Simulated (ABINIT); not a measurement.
Two runs on AlAs (F-43m).

Symmetry: F-43m, No. 216, cubic system. Conventional cell: a = 5.661 Å, b = 5.661 Å, c = 5.661 Å, α = 90.00°, β = 90.00°, γ = 90.00°. Nearest to Al lie 4 As at 2.45 Å. Nearest to As lie 4 Al at 2.45 Å. Farther neighbours are not listed.

```cif
data_structure
_symmetry_space_group_name_H-M 'P 1'
_symmetry_Int_Tables_number 1
_cell_length_a 4.0028
_cell_length_b 4.0028
_cell_length_c 4.0028
_cell_angle_alpha 60.000
_cell_angle_beta 60.000
_cell_angle_gamma 60.000
_cell_volume 45.35
loop_
_atom_site_label
_atom_site_type_symbol
_atom_site_fract_x
_atom_site_fract_y
_atom_site_fract_z
_atom_site_occupancy
Al1 Al 0.00000 0.00000 0.00000 1
As2 As 0.25000 0.25000 0.25000 1
```

The cell and positions come from the Crystallography Open Database and are kept as given unless a step says otherwise.

The first (ABINIT, G0W0 on PBE, norm-conserving files, 4×4×4 mesh, 82 bands, screening to 136.1 eV, Godby-Needs plasmon pole) moved the gap on the mesh from 1.44 eV to 2.40 eV.

What gap does the second give (ABINIT, self-consistent COHSEX on PBE, norm-conserving files, 4×4×4 mesh, 82 bands, screening to 136.1 eV, static, carried to self-consistency)?

3.38 eV, that is +0.97 eV from the first. The static self-energy lacks the factor Z, and iterating it weakens the screening, so it overshoots.

The 4×4×4 mesh is coarse for this cell, which bears on the long-range parts of exchange and screening.

The norm-conserving file of at least one element keeps a d shell over frozen s and p shells of the same row. Exchange with those shells is missing from the self-energy, an error of 0.3 to 0.9 eV in cases checked, whose sign depends on which edge lies on those atoms.

Wall times in the study that this comes from, which may hold more runs than are used here (ABINIT, PBE, AlAs, 2 atoms, cutoff 38 Ha), all on 4 MPI ranks of Arm Neoverse V1, shared host:

| run | k-mesh | bands | screening cutoff | frequencies | runs | wall time |
| --- | --- | --- | --- | --- | --- | --- |
| SCF | 6×6×6 | – | – | – | 1 | 12 s |
| states at fixed density | 4×4×4 | 90 | – | – | 1 | 23 s |
| screening | 4×4×4 | 82 | 5 Ha | plasmon pole | 1 | 17 s |
| G0W0 self-energy | 4×4×4 | 82 | 5 Ha | plasmon pole | 1 | 6.7 s |
| self-consistent COHSEX self-energy, one cycle | 4×4×4 | 82 | 5 Ha | – | 4 | 53 to 57 s each |
| screening, one cycle | 4×4×4 | 82 | 5 Ha | – | 6 | 4.6 to 15 s each |

Each time is that of one step. Some steps read the files of earlier runs, which need not all be listed here.

[Paths, hosts, dates, memory and timing lines, banners, echoed tables and standing remarks are left out of the program output.]

[Logs are printed without paths, hosts, clocks, repeated set-up lines and the standing remarks that a program may print on its own settings, such as how far it seeks lower states.]

[Runs of the session that timed out or met a known fault of the program may be left out.]

[Hosts, paths, dates, database ids (printed as entryN), source tags and the programs' standing remarks are cut or masked in the printed files.]

[G0W0 gaps are taken among the corrected bands and points alone; a level outside them can change the order at an edge.]

[Where the unnamed code stands beside ABINIT at settings called matched, ABINIT's density can come from a denser mesh and the files from another edition; pairs whose starting gaps differed by over 0.03 eV were left out, so agreement reads better than it is.]
